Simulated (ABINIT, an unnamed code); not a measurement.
# CsPbF3 (Pm-3m): G0W0 with ABINIT, start to end, part 2 of 3

How does a plane-wave GW calculation on CsPbF3 (Pm-3m) run from the first input to the gap?

ABINIT 10.8.3; PBEsol and many-body steps on it, plane waves. Known limits of the many-body steps: not at the basis limit; no spin-orbit coupling; coarse k mesh.

So far. Step 2 (Ground state): The gap is direct, at (0.500, 0.500, 0.500).

## 3. Bands along the symmetry lines

Level of this step: DFT, PBEsol, plane waves, norm-conserving pseudopotentials (ABINIT).

The cheap functional maps the bands first; the places of the edges decide which points the dearer methods must see.

run.abi reads:

```
acell 3*1.0 Angstrom
rprim 
  4.774800000000 0.000000000000 0.000000000000
  0.000000000000 4.774800000000 0.000000000000
  0.000000000000 0.000000000000 4.774800000000
ntypat 3
znucl 55 82 9
natom 5
typat 1 2 3 3 3
xred 
  0.500000000000 0.500000000000 0.500000000000
  0.000000000000 0.000000000000 0.000000000000
  0.500000000000 0.000000000000 0.000000000000
  0.000000000000 0.500000000000 0.000000000000
  0.000000000000 0.000000000000 0.500000000000
pp_dirpath "pseudos"
pseudos "Cs.upf, Pb.upf, F.upf"
ecut 36
iscf -2
irdden 1
kptopt 0
nkpt 50
kpt 
  0.00000000 0.00000000 0.00000000
  0.00000000 0.06250000 0.00000000
  0.00000000 0.12500000 0.00000000
  0.00000000 0.18750000 0.00000000
  0.00000000 0.25000000 0.00000000
  0.00000000 0.31250000 0.00000000
  0.00000000 0.37500000 0.00000000
  0.00000000 0.43750000 0.00000000
  0.00000000 0.50000000 0.00000000
  0.06250000 0.50000000 0.00000000
  0.12500000 0.50000000 0.00000000
  0.18750000 0.50000000 0.00000000
  0.25000000 0.50000000 0.00000000
  0.31250000 0.50000000 0.00000000
  0.37500000 0.50000000 0.00000000
  0.43750000 0.50000000 0.00000000
  0.50000000 0.50000000 0.00000000
  0.43750000 0.43750000 0.00000000
  0.37500000 0.37500000 0.00000000
  0.31250000 0.31250000 0.00000000
  0.25000000 0.25000000 0.00000000
  0.18750000 0.18750000 0.00000000
  0.12500000 0.12500000 0.00000000
  0.06250000 0.06250000 0.00000000
  0.00000000 0.00000000 0.00000000
  0.06250000 0.06250000 0.06250000
  0.12500000 0.12500000 0.12500000
  0.18750000 0.18750000 0.18750000
  0.25000000 0.25000000 0.25000000
  0.31250000 0.31250000 0.31250000
  0.37500000 0.37500000 0.37500000
  0.43750000 0.43750000 0.43750000
  0.50000000 0.50000000 0.50000000
  0.43750000 0.50000000 0.43750000
  0.37500000 0.50000000 0.37500000
  0.31250000 0.50000000 0.31250000
  0.25000000 0.50000000 0.25000000
  0.18750000 0.50000000 0.18750000
  0.12500000 0.50000000 0.12500000
  0.06250000 0.50000000 0.06250000
  0.00000000 0.50000000 0.00000000
  0.50000000 0.50000000 0.50000000
  0.50000000 0.50000000 0.43750000
  0.50000000 0.50000000 0.37500000
  0.50000000 0.50000000 0.31250000
  0.50000000 0.50000000 0.25000000
  0.50000000 0.50000000 0.18750000
  0.50000000 0.50000000 0.12500000
  0.50000000 0.50000000 0.06250000
  0.50000000 0.50000000 0.00000000
istwfk *1
nband 33
nbdbuf 2
tolwfr 1e-08
nstep 40
prtwf 0
prtvol 0
indata_prefix "in"
outdata_prefix "out"
tmpdata_prefix "tmp"
```

Run with:

```sh
> OMP_NUM_THREADS=1 mpirun -n 4 abinit run.abi > log
```

Numbers of over 12 decimals in the logs are rounded to 6 here.

Log:

```text
.Version 10.8.3 of ABINIT. v10.8.2 released Aug 2026.

 Symmetries : space group Pm -3 m (#221); Bravais cP (primitive cubic)
[... echo of the input left out ...]
== DATASET  1 ==================================================================
-   mpi_nproc: 4, omp_nthreads: 1 (-1 if OMP is not activated)

--- !DatasetInfo
iteration_state: {dtset: 1, }
dimensions: {natom: 5, nkpt: 50, mband: 33, nsppol: 1, nspinor: 1, nspden: 1, mpw: 7624, }
cutoff_energies: {ecut:  36.0, pawecutdg:  -1.0, }
electrons: {nelect:   5.20000000E+01, charge:   0.00000000E+00, occopt:   1.00000000E+00, tsmear:   1.00000000E-02, }

 Real(R)+Recip(G) space primitive vectors, cartesian coordinates (Bohr,Bohr^-1):
 R(1)=  9.0230643  0.0000000  0.0000000  G(1)=  0.1108271  0.0000000  0.0000000
 R(2)=  0.0000000  9.0230643  0.0000000  G(2)=  0.0000000  0.1108271  0.0000000
 R(3)=  0.0000000  0.0000000  9.0230643  G(3)=  0.0000000  0.0000000  0.1108271
 Unit cell volume ucvol=  7.3461900E+02 bohr^3
 Angles (23,13,12)=  9.00000000E+01  9.00000000E+01  9.00000000E+01 degrees

 getcut: wavevector=  0.0000  0.0000  0.0000  ngfft=  50  50  50
         ecut(hartree)=     36.000   => boxcut(ratio)=   2.05163

--- Pseudopotential description ------------------------------------------------
- Cs Generated using ONCVPSP code by D. R. Hamann
- 55.00000   9.00000  180301                  znucl, zion, pspdat
12 -116133 3 -1 2384                          pspcod,pspxc,lmax,lloc,mmax
     nproj     2     2     2     2
  pspatm : epsatm=   22.12462466
         --- l  ekb(1:nproj) -->
             0    6.214110    0.767882
             1    6.311966    0.793598
             2    3.769790    0.913105
[...]
pspatm: atomic psp has been read  and splines computed

- Pb Generated using ONCVPSP code by D. R. Hamann
- 82.00000  22.00000  180301                  znucl, zion, pspdat
12 -116133 2 -1 1678                          pspcod,pspxc,lmax,lloc,mmax
     nproj     2     2     2     0
  pspatm : epsatm=   27.24616311
         --- l  ekb(1:nproj) -->
[...]
pspatm: atomic psp has been read  and splines computed

- F Generated using ONCVPSP code by D. R. Hamann
-  9.00000   7.00000  180301                  znucl, zion, pspdat
12 -116133 2 -1 832                           pspcod,pspxc,lmax,lloc,mmax
     nproj     2     2     1     0
  pspatm : epsatm=    4.89824381
         --- l  ekb(1:nproj) -->
[...]
2   -2.394754
 pspatm: atomic psp has been read  and splines computed

--------------------------------------------------------------------------------

================================================================================
 prteigrs : about to open file out_EIG
 Non-SCF case, kpt    1 (  0.00000  0.00000  0.00000), residuals and eigenvalues=
  4.32E-09  2.04E-09  2.71E-09  8.98E-09  5.75E-09  6.71E-09  5.98E-09  4.98E-09
[...]
Non-SCF case, kpt   49 (  0.50000  0.50000  0.06250), residuals and eigenvalues=
[...]
Non-SCF case, kpt   50 (  0.50000  0.50000  0.00000), residuals and eigenvalues=
[...]
-5.8242E-03  9.7733E-03  9.7733E-03  1.3162E-02  1.3162E-02  1.4083E-02
  2.4590E-02  1.2069E-01  2.9019E-01  2.9019E-01  3.5761E-01  3.6203E-01
[...]
--- !ResultsGS
iteration_state: {dtset: 1, }
comment   : Summary of ground state results
lattice_vectors:
- [  9.0230643,   0.0000000,   0.0000000, ]
- [  0.0000000,   9.0230643,   0.0000000, ]
- [  0.0000000,   0.0000000,   9.0230643, ]
lattice_lengths: [   9.02306,    9.02306,    9.02306, ]
lattice_angles: [ 90.000,  90.000,  90.000, ] # degrees, (23, 13, 12)
lattice_volume:   7.3461900E+02
convergence: {deltae:  0.000E+00, res2:  0.000E+00, residm:  9.999E-09, diffor:  0.000E+00, }
etotal    :  -3.06829735E+02
entropy   :   0.00000000E+00
fermie    :   1.56530016E-01
cartesian_stress_tensor: null
pressure_GPa: null
xred      :
- [  5.0000E-01,   5.0000E-01,   5.0000E-01, Cs]
- [  0.0000E+00,   0.0000E+00,   0.0000E+00, Pb]
- [  5.0000E-01,   0.0000E+00,   0.0000E+00,  F]
- [  0.0000E+00,   5.0000E-01,   0.0000E+00,  F]
- [  0.0000E+00,   0.0000E+00,   5.0000E-01,  F]
cartesian_forces: null
force_length_stats: {min: null, max: null, mean: null, }

 Integrated electronic density in atomic spheres:
 ------------------------------------------------
 Atom  Sphere_radius  Integrated_density
[...]
================================================================================

 ----iterations are completed or convergence reached----

 Mean square residual over all n,k,spin=   64.904E-10; max=  99.985E-10
 reduced coordinates (array xred) for    5 atoms
[...]
0.000000000000      0.500000000000      0.000000000000
       0.000000000000      0.000000000000      0.500000000000

 cartesian coordinates (angstrom) at end:
    1      2.387400     2.387400     2.387400
    2      0.000000     0.000000     0.000000
    3      2.387400     0.000000     0.000000
    4      0.000000     2.387400     0.000000
    5      0.000000     0.000000     2.387400
 length scales=  1.889726125908  1.889726125908  1.889726125908 bohr
              =  1.000000000000  1.000000000000  1.000000000000 angstroms
 prteigrs : about to open file out_EIG
 Eigenvalues (hartree) for nkpt=  50  k points:
 kpt#   1, nband= 33, wtk=  1.00000, kpt=  0.0000  0.0000  0.0000 (reduced coord)
[...]
kpt#   2, nband= 33, wtk=  1.00000, kpt=  0.0000  0.0625  0.0000 (reduced coord)
[...]
kpt#   3, nband= 33, wtk=  1.00000, kpt=  0.0000  0.1250  0.0000 (reduced coord)
[...]
kpt#  49, nband= 33, wtk=  1.00000, kpt=  0.5000  0.5000  0.0625 (reduced coord)
[...]
0.40391
 kpt#  50, nband= 33, wtk=  1.00000, kpt=  0.5000  0.5000  0.0000 (reduced coord)
[...]
-0.13313   -0.04299   -0.00582    0.00977    0.00977    0.01316    0.01316    0.01408
   0.02459    0.12069    0.29019    0.29019    0.35761    0.36203    0.37319    0.40181
   0.40181

== END DATASET(S) ==============================================================
================================================================================

 -outvars: echo values of variables after computation  --------
            nband          33
             nkpt          50
          spgroup         221
 [... the other variables as echoed above ...]

 Calculation completed.
```

This step gave:

```yaml
gap: 2.534 eV
k_of_the_valence_top: 0.5, 0.5, 0.5
k_of_the_conduction_bottom: 0.5, 0.5, 0.5
least_direct_gap: 2.534 eV
```

The gap is 2.534 eV, as in the run before at this level.

The electronic bands at the labelled points (eV, zero at the top of the highest filled band):

| point | band 23 | band 24 | band 25 | band 26 | band 27 | band 28 | band 29 | band 30 |
| --- | --- | --- | --- | --- | --- | --- | --- | --- |
| Γ | -3.89 | -3.75 | -3.75 | -3.75 | 4.36 | 4.49 | 4.49 | 6.28 |
| halfway | -3.92 | -3.79 | -3.79 | -3.25 | 3.85 | 4.80 | 5.47 | 5.54 |
| X | -3.93 | -3.84 | -3.84 | -2.10 | 3.02 | 5.16 | 5.23 | 5.23 |
| halfway | -3.91 | -3.86 | -3.70 | -1.70 | 3.32 | 4.54 | 5.36 | 5.53 |
| M | -3.90 | -3.88 | -3.59 | -0.98 | 3.64 | 3.64 | 5.47 | 5.59 |
| halfway | -3.85 | -3.84 | -3.69 | -2.69 | 4.04 | 4.62 | 5.42 | 5.46 |
| Γ | -3.89 | -3.75 | -3.75 | -3.75 | 4.36 | 4.49 | 4.49 | 6.28 |
| halfway | -3.74 | -3.73 | -3.73 | -2.21 | 4.19 | 4.19 | 4.39 | 6.10 |
| R | -3.58 | -3.58 | -3.58 | 0.00 | 2.53 | 2.53 | 2.53 | 8.09 |
| halfway | -3.78 | -3.76 | -3.68 | -1.34 | 3.18 | 3.86 | 4.59 | 6.16 |
| X | -3.93 | -3.84 | -3.84 | -2.10 | 3.02 | 5.16 | 5.23 | 5.23 |
| jump to R | -3.58 | -3.58 | -3.58 | 0.00 | 2.53 | 2.53 | 2.53 | 8.09 |
| halfway | -3.74 | -3.74 | -3.59 | -0.66 | 3.02 | 3.02 | 3.83 | 6.27 |
| M | -3.90 | -3.88 | -3.59 | -0.98 | 3.64 | 3.64 | 5.47 | 5.59 |

## 4. Empty states on the mesh, 2×2×2 mesh, 85 bands

The sums over transitions need many empty states on a uniform mesh; this step solves for them.

run.abi reads:

```
acell 3*1.0 Angstrom
rprim 
  4.774800000000 0.000000000000 0.000000000000
  0.000000000000 4.774800000000 0.000000000000
  0.000000000000 0.000000000000 4.774800000000
ntypat 3
znucl 55 82 9
natom 5
typat 1 2 3 3 3
xred 
  0.500000000000 0.500000000000 0.500000000000
  0.000000000000 0.000000000000 0.000000000000
  0.500000000000 0.000000000000 0.000000000000
  0.000000000000 0.500000000000 0.000000000000
  0.000000000000 0.000000000000 0.500000000000
pp_dirpath "pseudos"
pseudos "Cs.upf, Pb.upf, F.upf"
ecut 36
ngkpt 2 2 2
nshiftk 1
shiftk 0 0 0
kptopt 1
chksymbreak 0
iscf -2
irdden 1
istwfk *1
nband 85
nbdbuf 6
tolwfr 1e-09
nstep 60
prtvol 0
indata_prefix "in"
outdata_prefix "out"
tmpdata_prefix "tmp"
```

Log:

```text
.Version 10.8.3 of ABINIT. v10.8.2 released Aug 2026.

 Symmetries : space group Pm -3 m (#221); Bravais cP (primitive cubic)
[... echo of the input left out ...]
== DATASET  1 ==================================================================
-   mpi_nproc: 4, omp_nthreads: 1 (-1 if OMP is not activated)

--- !DatasetInfo
iteration_state: {dtset: 1, }
dimensions: {natom: 5, nkpt: 4, mband: 85, nsppol: 1, nspinor: 1, nspden: 1, mpw: 7624, }
cutoff_energies: {ecut:  36.0, pawecutdg:  -1.0, }
electrons: {nelect:   5.20000000E+01, charge:   0.00000000E+00, occopt:   1.00000000E+00, tsmear:   1.00000000E-02, }

 Real(R)+Recip(G) space primitive vectors, cartesian coordinates (Bohr,Bohr^-1):
 R(1)=  9.0230643  0.0000000  0.0000000  G(1)=  0.1108271  0.0000000  0.0000000
 R(2)=  0.0000000  9.0230643  0.0000000  G(2)=  0.0000000  0.1108271  0.0000000
 R(3)=  0.0000000  0.0000000  9.0230643  G(3)=  0.0000000  0.0000000  0.1108271
 Unit cell volume ucvol=  7.3461900E+02 bohr^3
 Angles (23,13,12)=  9.00000000E+01  9.00000000E+01  9.00000000E+01 degrees

 getcut: wavevector=  0.0000  0.0000  0.0000  ngfft=  50  50  50
         ecut(hartree)=     36.000   => boxcut(ratio)=   2.05163

--- Pseudopotential description ------------------------------------------------
- Cs Generated using ONCVPSP code by D. R. Hamann
- 55.00000   9.00000  180301                  znucl, zion, pspdat
12 -116133 3 -1 2384                          pspcod,pspxc,lmax,lloc,mmax
     nproj     2     2     2     2
  pspatm : epsatm=   22.12462466
         --- l  ekb(1:nproj) -->
             0    6.214110    0.767882
             1    6.311966    0.793598
             2    3.769790    0.913105
[...]
pspatm: atomic psp has been read  and splines computed

- Pb Generated using ONCVPSP code by D. R. Hamann
- 82.00000  22.00000  180301                  znucl, zion, pspdat
12 -116133 2 -1 1678                          pspcod,pspxc,lmax,lloc,mmax
     nproj     2     2     2     0
  pspatm : epsatm=   27.24616311
         --- l  ekb(1:nproj) -->
[...]
pspatm: atomic psp has been read  and splines computed

- F Generated using ONCVPSP code by D. R. Hamann
-  9.00000   7.00000  180301                  znucl, zion, pspdat
12 -116133 2 -1 832                           pspcod,pspxc,lmax,lloc,mmax
     nproj     2     2     1     0
  pspatm : epsatm=    4.89824381
         --- l  ekb(1:nproj) -->
[...]
2   -2.394754
 pspatm: atomic psp has been read  and splines computed

--------------------------------------------------------------------------------

================================================================================
 prteigrs : about to open file out_EIG
 Non-SCF case, kpt    1 (  0.00000  0.00000  0.00000), residuals and eigenvalues=
  7.32E-10  2.32E-10  4.83E-10  7.32E-10  3.84E-10  1.74E-10  3.92E-10  1.42E-10
  4.24E-10  6.67E-10  9.84E-10  6.65E-10  9.02E-10  3.11E-10  4.80E-10  7.46E-10
  2.64E-10  1.79E-10  3.47E-10  7.81E-10  2.29E-10  4.07E-10  6.34E-10  1.76E-10
[...]
9.95E-10  8.97E-09  3.97E-06  3.56E-05  1.23E-04
 -4.9480E+00 -2.8038E+00 -2.8038E+00 -2.8038E+00 -6.7706E-01 -6.6961E-01
 -6.6961E-01 -6.2160E-01 -4.3158E-01 -4.3158E-01 -4.3158E-01 -4.2135E-01
 -4.2135E-01 -1.4006E-01 -1.4006E-01 -1.4006E-01 -6.3490E-02 -4.6566E-02
[...]
1.1574E+00  1.1574E+00  1.1574E+00  1.1996E+00  1.2223E+00  1.2719E+00
  1.2719E+00  1.2719E+00  1.2952E+00  1.2952E+00  1.3428E+00  1.3431E+00
  1.3485E+00
 prteigrs : prtvol=0 or 1, do not print more k-points.

--- !ResultsGS
iteration_state: {dtset: 1, }
comment   : Summary of ground state results
lattice_vectors:
- [  9.0230643,   0.0000000,   0.0000000, ]
- [  0.0000000,   9.0230643,   0.0000000, ]
- [  0.0000000,   0.0000000,   9.0230643, ]
lattice_lengths: [   9.02306,    9.02306,    9.02306, ]
lattice_angles: [ 90.000,  90.000,  90.000, ] # degrees, (23, 13, 12)
lattice_volume:   7.3461900E+02
convergence: {deltae:  0.000E+00, res2:  0.000E+00, residm:  9.981E-10, diffor:  0.000E+00, }
etotal    :  -3.06829735E+02
entropy   :   0.00000000E+00
fermie    :   1.56530016E-01
cartesian_stress_tensor: null
pressure_GPa: null
xred      :
- [  5.0000E-01,   5.0000E-01,   5.0000E-01, Cs]
- [  0.0000E+00,   0.0000E+00,   0.0000E+00, Pb]
- [  5.0000E-01,   0.0000E+00,   0.0000E+00,  F]
- [  0.0000E+00,   5.0000E-01,   0.0000E+00,  F]
- [  0.0000E+00,   0.0000E+00,   5.0000E-01,  F]
cartesian_forces: null
force_length_stats: {min: null, max: null, mean: null, }

 Integrated electronic density in atomic spheres:
 ------------------------------------------------
 Atom  Sphere_radius  Integrated_density
[...]
================================================================================

 ----iterations are completed or convergence reached----

 Mean square residual over all n,k,spin=   49.618E-11; max=  99.806E-11
 reduced coordinates (array xred) for    5 atoms
[...]
0.000000000000      0.500000000000      0.000000000000
       0.000000000000      0.000000000000      0.500000000000

 cartesian coordinates (angstrom) at end:
    1      2.387400     2.387400     2.387400
    2      0.000000     0.000000     0.000000
    3      2.387400     0.000000     0.000000
    4      0.000000     2.387400     0.000000
    5      0.000000     0.000000     2.387400
 length scales=  1.889726125908  1.889726125908  1.889726125908 bohr
              =  1.000000000000  1.000000000000  1.000000000000 angstroms
 prteigrs : about to open file out_EIG
 Eigenvalues (hartree) for nkpt=   4  k points:
 kpt#   1, nband= 85, wtk=  0.12500, kpt=  0.0000  0.0000  0.0000 (reduced coord)
[...]
1.04235    1.05226    1.07015    1.07015    1.07015    1.07871    1.07871    1.07871
   1.15737    1.15737    1.15737    1.19963    1.22229    1.27187    1.27187    1.27187
   1.29517    1.29517    1.34281    1.34308    1.34847
 prteigrs : prtvol=0 or 1, do not print more k-points.

== END DATASET(S) ==============================================================
================================================================================

 -outvars: echo values of variables after computation  --------
            nband          85
             nkpt           4
          spgroup         221
 [... the other variables as echoed above ...]

 Calculation completed.
```

This step gave:

| Property | Result |
| --- | --- |
| gap | 2.534 eV |
| k of the valence top | 0.5, 0.5, 0.5 |
| k of the conduction bottom | 0.5, 0.5, 0.5 |
| least direct gap | 2.534 eV |
| k points computed | 4 |
| lowest point of the top converged band, above the valence top | 29.26 eV |

On this mesh the gap is 2.534 eV.

## 5. Screening, 2×2×2 mesh, 79 bands, screening to 98 eV

The RPA dielectric matrix is built and inverted for each q.

This step: RPA screening on PBEsol, plane waves, norm-conserving pseudopotentials.

Changes to run.abi since step 4:

```diff
@@ -23,10 +23,11 @@
 chksymbreak 0
-iscf -2
-irdden 1
 istwfk *1
-nband 85
-nbdbuf 6
-tolwfr 1e-09
-nstep 60
-prtvol 0
+occopt 1
+irdwfk 1
+optdriver 3
+nband 79
+ecuteps 3.6
+inclvkb 2
+awtr 1
+symchi 1
 indata_prefix "in"
```

Log:

```text
.Version 10.8.3 of ABINIT. v10.8.2 released Aug 2026.

 Symmetries : space group Pm -3 m (#221); Bravais cP (primitive cubic)
[... echo of the input left out ...]
== DATASET  1 ==================================================================
-   mpi_nproc: 4, omp_nthreads: 1 (-1 if OMP is not activated)

--- !DatasetInfo
iteration_state: {dtset: 1, }
dimensions: {natom: 5, nkpt: 4, mband: 79, nsppol: 1, nspinor: 1, nspden: 1, mpw: 7624, }
cutoff_energies: {ecut:  36.0, pawecutdg:  -1.0, }
electrons: {nelect:   5.20000000E+01, charge:   0.00000000E+00, occopt:   1.00000000E+00, tsmear:   1.00000000E-02, }

 SCREENING: Calculation of the susceptibility and dielectric matrices

 Based on a program developped by R.W. Godby, V. Olevano, G. Onida, and L. Reining.
 Incorporated in ABINIT by V. Olevano, G.-M. Rignanese, and M. Torrent.
.Using double precision arithmetic ; gwpc =  8

[... cell and pseudopotentials left out ...]
--------------------------------------------------------------------------------

 ==== K-mesh for the wavefunctions ====
 Number of points in the irreducible wedge :     4
[... list of points left out ...]
 Together with 48 symmetry operations and time-reversal symmetry
 yields     8 points in the full Brillouin Zone.

 ==== Q-mesh for the screening function ====
 Number of points in the irreducible wedge :     4
[... list of points left out ...]
 Together with 48 symmetry operations and time-reversal symmetry
 yields     8 points in the full Brillouin Zone.

 setmesh: FFT mesh size selected  =    32x   32x   32
          total number of points  =        32768

 vcoul_init : cutoff-mode = AUXILIARY_FUNCTION
 q-points for optical limit:   1
     1)      0.000010    0.000020    0.000030

- screening: taking advantage of time-reversal symmetry
- Maximum band index for partially occupied states nbvw = 26
- Remaining bands to be divided among processors   nbcw = 53
- Number of bands treated by each node ~13

 Number of electrons calculated from density =   52.0000; Expected =   52.0000
 average of density, n =  0.070785
 r_s =    1.4997
 omega_plasma =   25.6641 [eV]

 calculating chi0 at frequencies [eV] :
  1    0.000000E+00    0.000000E+00
  2    0.000000E+00    2.566411E+01

--------------------------------------------------------------------------------
  q-point number  1        q = ( 0.000000, 0.000000, 0.000000) [r.l.u.]
--------------------------------------------------------------------------------
[... chi0 elements left out ...]
 For q-point:  0.000010 0.000020 0.000030
  dielectric constant =   4.4437
  dielectric constant without local fields =   5.0498

  Average fulfillment of the sum rule on Im[epsilon] for q-point    1 :     33.72  [%]
[... wings left out ...]
  q-point number  2        q = ( 0.500000, 0.000000, 0.000000) [r.l.u.]
--------------------------------------------------------------------------------
[... chi0 elements left out ...]
  Average fulfillment of the sum rule on Im[epsilon] for q-point    2 :     42.52  [%]

 [... 2 further q-points ...]
```

Hardware: 4 MPI ranks.

This step gave:

```
ε∞ with local fields, on this mesh, along the program's q direction : 4.444
the same without local fields                                       : 5.050
plasma frequency                                                    : 25.66 eV
plane waves in the screening matrix                                 : 251
```

Local fields lower ε∞ by 12 %. On a Γ-centred mesh this coarse the value itself is usually too large, while a short band sum pulls it down.

(Continued in part 3 of 3.)

[Paths, hosts, dates, memory and timing lines, banners, echoed tables and standing remarks are left out of the program output.]

[Logs are printed without paths, hosts, clocks, repeated set-up lines and the standing remarks that a program may print on its own settings, such as how far it seeks lower states.]

[Runs of the session that timed out or met a known fault of the program may be left out.]

[Hosts, paths, dates, database ids (printed as entryN), source tags and the programs' standing remarks are cut or masked in the printed files.]

[G0W0 gaps are taken among the corrected bands and points alone; a level outside them can change the order at an edge.]

[Where the unnamed code stands beside ABINIT at settings called matched, ABINIT's density can come from a denser mesh and the files from another edition; pairs whose starting gaps differed by over 0.03 eV were left out, so agreement reads better than it is.]
